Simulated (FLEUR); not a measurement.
# RbMnF3: which magnetic order is lowest

A self-consistent run ends on one state, which hangs on the start. Several orders of RbMnF3 are started in FLEUR and their energies compared.

Calculated with FLEUR MaX-R8.1; PBE with U = 4 eV on Mn d; all-electron FLAPW, Dirac cores, scalar-relativistic bands.

Most raw output is cut from this account.

## 1. Starting point

The structure is cubic, space group Pm-3m (No. 221). Conventional cell: a = 4.232 Å, b = 4.232 Å, c = 4.232 Å, α = 90.00°, β = 90.00°, γ = 90.00°. Nearest to Rb lie 12 F at 2.99 Å. Nearest to Mn lie 6 F at 2.12 Å. Nearest to F lie 2 Mn at 2.12 Å and 4 Rb at 2.99 Å. Farther neighbours and most contacts between anions are not listed.

Coordinates:

```
Rb Mn F
1.0
     4.23247    0.00000    0.00000
     0.00000    4.23247    0.00000
     0.00000    0.00000    4.23247
Rb Mn F
1 1 3
Direct
  0.00000 0.00000 0.00000
  0.50000 0.50000 0.50000
  0.50000 0.00000 0.50000
  0.50000 0.50000 0.00000
  0.00000 0.50000 0.50000
```

The cell comes from a database of computed structures and need not be the stable phase.

## 2. Start 1: ferro +

The parallel start comes first: it shows whether parallel moments hold. The U counters the self-interaction that shrinks the moments of a localised shell.

inpgen writes inp.xml from crystal.txt; cutoffs, mixing, functional, smearing and local orbitals are then set in the file. The k list default-1 (kpts.xml, not shown) is a Γ-centred 6×6×6 mesh; where the ranks do not divide the number of points, some are split in two of half the weight.

The input, inp.xml:

```
<?xml version="1.0" encoding="UTF-8" standalone="no"?>
<fleurInput fleurInputVersion="0.39">
   <comment>
      RbMnF3
   </comment>
   <calculationSetup>
      <cutoffs Kmax="4.26" Gmax="12.8" GmaxXC="12.8" numbands="0"/>
      <scfLoop itmax="120" minDistance="0.0001" maxIterBroyd="15" imix="Anderson" alpha="0.05" precondParam="0.0" spinf="2.0" sdNocoIR="T"/>
      <coreElectrons ctail="T" frcor="F" kcrel="0" coretail_lmax="0"/>
      <xcFunctional name="pbe" relativisticCorrections="F"/>
      <magnetism jspins="2"/>
      <soc l_soc="F" theta="0.0" phi="0.0" spav="F"/>
      <expertModes spex="0" secvar="F"/>
      <geometryOptimization l_f="F" forcealpha="1.0" forcemix="BFGS" epsdisp="0.00001" epsforce="0.00001"/>
      <ldaU l_linMix="F" mixParam="0.05" spinf="1.0"/>
   </calculationSetup>
   <cell>
      <bzIntegration valenceElectrons="45.0" mode="hist" fermiSmearingEnergy="0.00183747">
         <kPointListSelection listName="default-1"/>
         <xi:include xmlns:xi="http://www.w3.org/2001/XInclude" href="kpts.xml"> </xi:include>
      </bzIntegration>
      <xi:include xmlns:xi="http://www.w3.org/2001/XInclude" href="sym.xml"> </xi:include>
      <bulkLattice scale="1.0">
         <bravaisMatrix>
            <row-1>    7.9982131745996679     0.0000000000000000     0.0000000000000000</row-1>
            <row-2>    0.0000000000000000     7.9982131745996679     0.0000000000000000</row-2>
            <row-3>    0.0000000000000000     0.0000000000000000     7.9982131745996679</row-3>
         </bravaisMatrix>
      </bulkLattice>
   </cell>
   <atomSpecies>
      <species name="Rubidium (Rb)" element="Rb" atomicNumber="37">
         <mtSphere radius="2.8" gridPoints="925" logIncrement="0.014"/>
         <atomicCutoffs lmax="10" lnonsphr="8"/>
         <electronConfig flipSpins="F">
            <coreConfig>(1s1/2) (2s1/2) (2p1/2) (2p3/2) (3s1/2) (3p1/2) (3p3/2) (3d3/2) (3d5/2)</coreConfig>
            <valenceConfig>(4s1/2) (4p1/2) (4p3/2) (5s1/2)</valenceConfig>
            <stateOccupation state="(5s1/2)" spinUp="0.500000" spinDown="0.500000"/>
         </electronConfig>
         <energyParameters s="5" p="5" d="4" f="4"/>
         <lo type="SCLO" l="0" n="4" eDeriv="0"/>
         <lo type="SCLO" l="1" n="4" eDeriv="0"/>
      </species>
      <species name="Manganese 4.501" element="Mn" atomicNumber="25">
         <mtSphere radius="2.49" gridPoints="823" logIncrement="0.015"/>
         <atomicCutoffs lmax="10" lnonsphr="8"/>
         <electronConfig flipSpins="F">
            <coreConfig>(1s1/2) (2s1/2) (2p1/2) (2p3/2)</coreConfig>
            <valenceConfig>(3s1/2) (3p1/2) (3p3/2) (4s1/2) (3d3/2) (3d5/2)</valenceConfig>
            <stateOccupation state="(3d3/2)" spinUp="1.7505" spinDown="0.2495"/>
            <stateOccupation state="(3d5/2)" spinUp="3.0" spinDown="0.0"/>
         </electronConfig>
         <energyParameters s="4" p="4" d="3" f="4"/>
         <ldaU l="2" U="4.0" J="0.0" l_amf="F"/>
         <lo type="SCLO" l="0" n="3" eDeriv="0"/>
         <lo type="SCLO" l="1" n="3" eDeriv="0"/>
      </species>
      <species name="Fluorine (F)" element="F" atomicNumber="9">
         <mtSphere radius="1.41" gridPoints="467" logIncrement="0.023"/>
         <atomicCutoffs lmax="6" lnonsphr="4"/>
         <electronConfig flipSpins="F">
            <coreConfig>(1s1/2)</coreConfig>
            <valenceConfig>(2s1/2) (2p1/2) (2p3/2)</valenceConfig>
            <stateOccupation state="(2p1/2)" spinUp="0.833333" spinDown="0.833333"/>
            <stateOccupation state="(2p3/2)" spinUp="1.666667" spinDown="1.666667"/>
         </electronConfig>
         <energyParameters s="2" p="2" d="3" f="4"/>
      </species>
   </atomSpecies>
   <atomGroups>
      <atomGroup species="Rubidium (Rb)">
         <relPos label="                   1">.0000000000 .0000000000 .0000000000</relPos>
         <force calculate="T" relaxXYZ="TTT"/>
      </atomGroup>
      <atomGroup species="Manganese 4.501">
         <relPos label="                   2">1.000/2.000 1.000/2.000 1.000/2.000</relPos>
         <force calculate="T" relaxXYZ="TTT"/>
      </atomGroup>
      <atomGroup species="Fluorine (F)">
         <relPos label="                   3">1.000/2.000 .0000000000 1.000/2.000</relPos>
         <relPos label="                   4">1.000/2.000 1.000/2.000 .0000000000</relPos>
         <relPos label="                   5">.0000000000 1.000/2.000 1.000/2.000</relPos>
         <force calculate="T" relaxXYZ="TTT"/>
      </atomGroup>
   </atomGroups>
   <output dos="F" band="F" slice="F">
      <bandDOS minEnergy="-.5*Htr" maxEnergy="0.5*Htr" sigma="0.015" storeEVData="T"/>
      <plotting iplot="0" polar="F">
         <plot TwoD="T" vec1="  1.0  0.0  0.0" vec2="  0.0  1.0  0.0" vec3="  0.0  0.0  1.0" zero="  0.0  0.0  0.0" file="plot"/>
      </plotting>
      <moessbauerParams electricFieldGradient="F" isomerShift="F" coreHyperfine="F" valenceHyperfine="F"/>
   </output>
</fleurInput>
```

The input, crystal.txt:

```
RbMnF3
&input film=F cartesian=F /
4.23247214000  0.00000000000  0.00000000000
0.00000000000  4.23247214000  0.00000000000
0.00000000000  0.00000000000  4.23247214000
1.8897261246
1.0 1.0 1.0

5
37 0.00000000000  0.00000000000  0.00000000000
25 0.50000000000  0.50000000000  0.50000000000 : 4.501
9 0.50000000000  0.00000000000  0.50000000000
9 0.50000000000  0.50000000000  0.00000000000
9 0.00000000000  0.50000000000  0.50000000000

&kpt div1=6 div2=6 div3=6 gamma=T /
```

Launch:

```console
$ OMP_NUM_THREADS=1 inpgen -f crystal.txt > inpgen.log  # inp.xml is then edited as shown
$ OMP_NUM_THREADS=1 mpirun -n 4 fleur_MPI > fleur.log
```

It took 45 s on 4 MPI ranks of Intel Xeon Platinum 8259CL at 2.50GHz (Skylake/Cascade Lake), shared host; peak memory 0.35 GiB.

Spin moment in the muffin-tin sphere by atom:

```csv
atom,spin moment in the muffin-tin sphere (μB)
Rb1,0.00
Mn2,4.74
F3,0.04
F4,0.04
F5,0.04
```

Read from the output:

| Quantity | Value |
| --- | --- |
| free energy | -120817.2353 eV |
| program's band gap on this mesh (in a metal only a level spacing) | 3.023 eV |
| magnetization | 5 μB |
| final state | ferromagnetic |

After 16 cycles the largest moment stands at 4.74 μB.

## 3. Order 2, typed as antiferro q=(0,0,1/2) +-

An opposed order shows whether neighbours prefer unlike signs.

The cell is doubled to 10 atoms to hold this order. The mesh is halved along the doubled vector, so that both cells sample the same points. The k list default-1 (kpts.xml, not shown) is a Γ-centred 6×6×3 mesh.

Edit inp.xml of step 2 so:

```diff
@@ -17,3 +17,3 @@
    <cell>
-      <bzIntegration valenceElectrons="45.0" mode="hist" fermiSmearingEnergy="0.00183747">
+      <bzIntegration valenceElectrons="90.0" mode="hist" fermiSmearingEnergy="0.00183747">
          <kPointListSelection listName="default-1"/>
@@ -26,3 +26,3 @@
             <row-2>    0.0000000000000000     7.9982131745996679     0.0000000000000000</row-2>
-            <row-3>    0.0000000000000000     0.0000000000000000     7.9982131745996679</row-3>
+            <row-3>    0.0000000000000000     0.0000000000000000    15.9964263491993357</row-3>
          </bravaisMatrix>
@@ -57,2 +57,16 @@
       </species>
+      <species name="Manganese -4.501" element="Mn" atomicNumber="25">
+         <mtSphere radius="2.49" gridPoints="823" logIncrement="0.015"/>
+         <atomicCutoffs lmax="10" lnonsphr="8"/>
+         <electronConfig flipSpins="F">
+            <coreConfig>(1s1/2) (2s1/2) (2p1/2) (2p3/2)</coreConfig>
+            <valenceConfig>(3s1/2) (3p1/2) (3p3/2) (4s1/2) (3d3/2) (3d5/2)</valenceConfig>
+            <stateOccupation state="(3d3/2)" spinUp="0.2495" spinDown="1.7505"/>
+            <stateOccupation state="(3d5/2)" spinUp="0.0" spinDown="3.0"/>
+         </electronConfig>
+         <energyParameters s="4" p="4" d="3" f="4"/>
+         <ldaU l="2" U="4.0" J="0.0" l_amf="F"/>
+         <lo type="SCLO" l="0" n="3" eDeriv="0"/>
+         <lo type="SCLO" l="1" n="3" eDeriv="0"/>
+      </species>
       <species name="Fluorine (F)" element="F" atomicNumber="9">
@@ -71,3 +85,4 @@
       <atomGroup species="Rubidium (Rb)">
-         <relPos label="                   1">.0000000000 .0000000000 .0000000000</relPos>
+         <relPos label="                   1">.0000000000 .0000000000 -1.000/4.000</relPos>
+         <relPos label="                   2">.0000000000 .0000000000 1.000/4.000</relPos>
          <force calculate="T" relaxXYZ="TTT"/>
@@ -75,3 +90,7 @@
       <atomGroup species="Manganese 4.501">
-         <relPos label="                   2">1.000/2.000 1.000/2.000 1.000/2.000</relPos>
+         <relPos label="                   3">1.000/2.000 1.000/2.000 .0000000000</relPos>
+         <force calculate="T" relaxXYZ="TTT"/>
+      </atomGroup>
+      <atomGroup species="Manganese -4.501">
+         <relPos label="                   4">1.000/2.000 1.000/2.000 1.000/2.000</relPos>
          <force calculate="T" relaxXYZ="TTT"/>
@@ -79,5 +98,14 @@
       <atomGroup species="Fluorine (F)">
-         <relPos label="                   3">1.000/2.000 .0000000000 1.000/2.000</relPos>
-         <relPos label="                   4">1.000/2.000 1.000/2.000 .0000000000</relPos>
-         <relPos label="                   5">.0000000000 1.000/2.000 1.000/2.000</relPos>
+         <relPos label="                   5">1.000/2.000 .0000000000 .0000000000</relPos>
+         <relPos label="                   9">.0000000000 1.000/2.000 .0000000000</relPos>
+         <force calculate="T" relaxXYZ="TTT"/>
+      </atomGroup>
+      <atomGroup species="Fluorine (F)">
+         <relPos label="                   6">1.000/2.000 .0000000000 1.000/2.000</relPos>
+         <relPos label="                  10">.0000000000 1.000/2.000 1.000/2.000</relPos>
+         <force calculate="T" relaxXYZ="TTT"/>
+      </atomGroup>
+      <atomGroup species="Fluorine (F)">
+         <relPos label="                   7">1.000/2.000 1.000/2.000 -1.000/4.000</relPos>
+         <relPos label="                   8">1.000/2.000 1.000/2.000 1.000/4.000</relPos>
          <force calculate="T" relaxXYZ="TTT"/>
```

The input, crystal.txt:

```
RbMnF3
&input film=F cartesian=F /
4.23247214000  0.00000000000  0.00000000000
0.00000000000  4.23247214000  0.00000000000
0.00000000000  0.00000000000  8.46494428000
1.8897261246
1.0 1.0 1.0

10
37 0.00000000000  0.00000000000  0.00000000000
37 0.00000000000  0.00000000000  0.50000000000
25 0.50000000000  0.50000000000  0.25000000000 : 4.501
25 0.50000000000  0.50000000000  0.75000000000 : -4.501
9 0.50000000000  0.00000000000  0.25000000000
9 0.50000000000  0.00000000000  0.75000000000
9 0.50000000000  0.50000000000  0.00000000000
9 0.50000000000  0.50000000000  0.50000000000
9 0.00000000000  0.50000000000  0.25000000000
9 0.00000000000  0.50000000000  0.75000000000

&kpt div1=6 div2=6 div3=3 gamma=T /
```

Elapsed: 4.2 min, on 4 MPI ranks; peak memory 0.76 GiB; 17 min of CPU time.

Spin moment in the muffin-tin sphere by atom:

```csv
atom,spin moment in the muffin-tin sphere (μB)
Rb1,0.00
Rb2,0.00
Mn3,4.72
Mn4,-4.72
F5,0.04
F6,-0.04
F7,0.00
F8,0.00
F9,0.04
F10,-0.04
```

Numbers from this step:

```
free energy                                                       : -241634.4885 eV
program's band gap on this mesh (in a metal only a level spacing) : 3.321 eV
magnetization                                                     : 0 μB
final state                                                       : antiferromagnetic
```

It lies 9.02 meV a seeded atom under the first start, and its largest moment is 4.72 μB against 4.74 μB.

## 4. Start 3: antiferro q=(0,1/2,1/2) +-

Another pattern of signs weighs the neighbour shells otherwise.

The cell is doubled to 10 atoms to hold this order. The mesh is halved along the doubled vector, so that both cells sample the same points. The k list default-1 (kpts.xml, not shown) is a Γ-centred 6×3×6 mesh.

Edit inp.xml of step 3 so:

```diff
@@ -25,4 +25,4 @@
             <row-1>    7.9982131745996679     0.0000000000000000     0.0000000000000000</row-1>
-            <row-2>    0.0000000000000000     7.9982131745996679     0.0000000000000000</row-2>
-            <row-3>    0.0000000000000000     0.0000000000000000    15.9964263491993357</row-3>
+            <row-2>    0.0000000000000000    15.9964263491993357     0.0000000000000000</row-2>
+            <row-3>    0.0000000000000000     7.9982131745996679     7.9982131745996679</row-3>
          </bravaisMatrix>
@@ -85,4 +85,4 @@
       <atomGroup species="Rubidium (Rb)">
-         <relPos label="                   1">.0000000000 .0000000000 -1.000/4.000</relPos>
-         <relPos label="                   2">.0000000000 .0000000000 1.000/4.000</relPos>
+         <relPos label="                   1">.0000000000 .0000000000 .0000000000</relPos>
+         <relPos label="                   2">.0000000000 1.000/2.000 .0000000000</relPos>
          <force calculate="T" relaxXYZ="TTT"/>
@@ -90,3 +90,3 @@
       <atomGroup species="Manganese 4.501">
-         <relPos label="                   3">1.000/2.000 1.000/2.000 .0000000000</relPos>
+         <relPos label="                   3">1.000/2.000 .0000000000 1.000/2.000</relPos>
          <force calculate="T" relaxXYZ="TTT"/>
@@ -98,4 +98,4 @@
       <atomGroup species="Fluorine (F)">
-         <relPos label="                   5">1.000/2.000 .0000000000 .0000000000</relPos>
-         <relPos label="                   9">.0000000000 1.000/2.000 .0000000000</relPos>
+         <relPos label="                   5">1.000/2.000 -1.000/4.000 1.000/2.000</relPos>
+         <relPos label="                   6">1.000/2.000 1.000/4.000 1.000/2.000</relPos>
          <force calculate="T" relaxXYZ="TTT"/>
@@ -103,4 +103,4 @@
       <atomGroup species="Fluorine (F)">
-         <relPos label="                   6">1.000/2.000 .0000000000 1.000/2.000</relPos>
-         <relPos label="                  10">.0000000000 1.000/2.000 1.000/2.000</relPos>
+         <relPos label="                   7">1.000/2.000 1.000/4.000 .0000000000</relPos>
+         <relPos label="                   8">1.000/2.000 -1.000/4.000 .0000000000</relPos>
          <force calculate="T" relaxXYZ="TTT"/>
@@ -108,4 +108,7 @@
       <atomGroup species="Fluorine (F)">
-         <relPos label="                   7">1.000/2.000 1.000/2.000 -1.000/4.000</relPos>
-         <relPos label="                   8">1.000/2.000 1.000/2.000 1.000/4.000</relPos>
+         <relPos label="                   9">.0000000000 .0000000000 1.000/2.000</relPos>
+         <force calculate="T" relaxXYZ="TTT"/>
+      </atomGroup>
+      <atomGroup species="Fluorine (F)">
+         <relPos label="                  10">.0000000000 1.000/2.000 1.000/2.000</relPos>
          <force calculate="T" relaxXYZ="TTT"/>
```

The input, crystal.txt:

```
RbMnF3
&input film=F cartesian=F /
4.23247214000  0.00000000000  0.00000000000
0.00000000000  8.46494428000  0.00000000000
0.00000000000  4.23247214000  4.23247214000
1.8897261246
1.0 1.0 1.0

10
37 0.00000000000  0.00000000000  0.00000000000
37 0.00000000000  0.50000000000  0.00000000000
25 0.50000000000  0.00000000000  0.50000000000 : 4.501
25 0.50000000000  0.50000000000  0.50000000000 : -4.501
9 0.50000000000  0.75000000000  0.50000000000
9 0.50000000000  0.25000000000  0.50000000000
9 0.50000000000  0.25000000000  0.00000000000
9 0.50000000000  0.75000000000  0.00000000000
9 0.00000000000  0.00000000000  0.50000000000
9 0.00000000000  0.50000000000  0.50000000000

&kpt div1=6 div2=3 div3=6 gamma=T /
```

The job ended after 6.9 min (4 MPI ranks; peak memory 0.91 GiB).

Spin moment in the muffin-tin sphere by atom:

| atom | spin moment in the muffin-tin sphere (μB) |
| --- | --- |
| Rb1 | 0.00 |
| Rb2 | 0.00 |
| Mn3 | 4.71 |
| Mn4 | -4.71 |
| F5 | 0.00 |
| F6 | 0.00 |
| F7 | 0.00 |
| F8 | 0.00 |
| F9 | 0.04 |
| F10 | -0.04 |

Read from the output:

```
free energy                                                       : -241634.5050 eV
program's band gap on this mesh (in a metal only a level spacing) : 3.785 eV
magnetization                                                     : 0 μB
final state                                                       : antiferromagnetic
```

It lies 17.2 meV a seeded atom under the first start, and its largest moment is 4.71 μB against 4.74 μB.

[end of part 1 of 2]

[Logs and program files are shortened in this print: banners, set-up blocks, solver, clock and traceback lines can be left out without a mark of their own.]

[Logs are printed without paths, hosts, clocks, repeated set-up lines and the standing remarks that a program may print on its own settings, such as how far it seeks lower states.]

[Hosts, paths, dates, database ids (printed as entryN), source tags and the programs' standing remarks are cut or masked in the printed files.]

[Where a cell is said to come from a database of computed structures, the database is the Materials Project.]
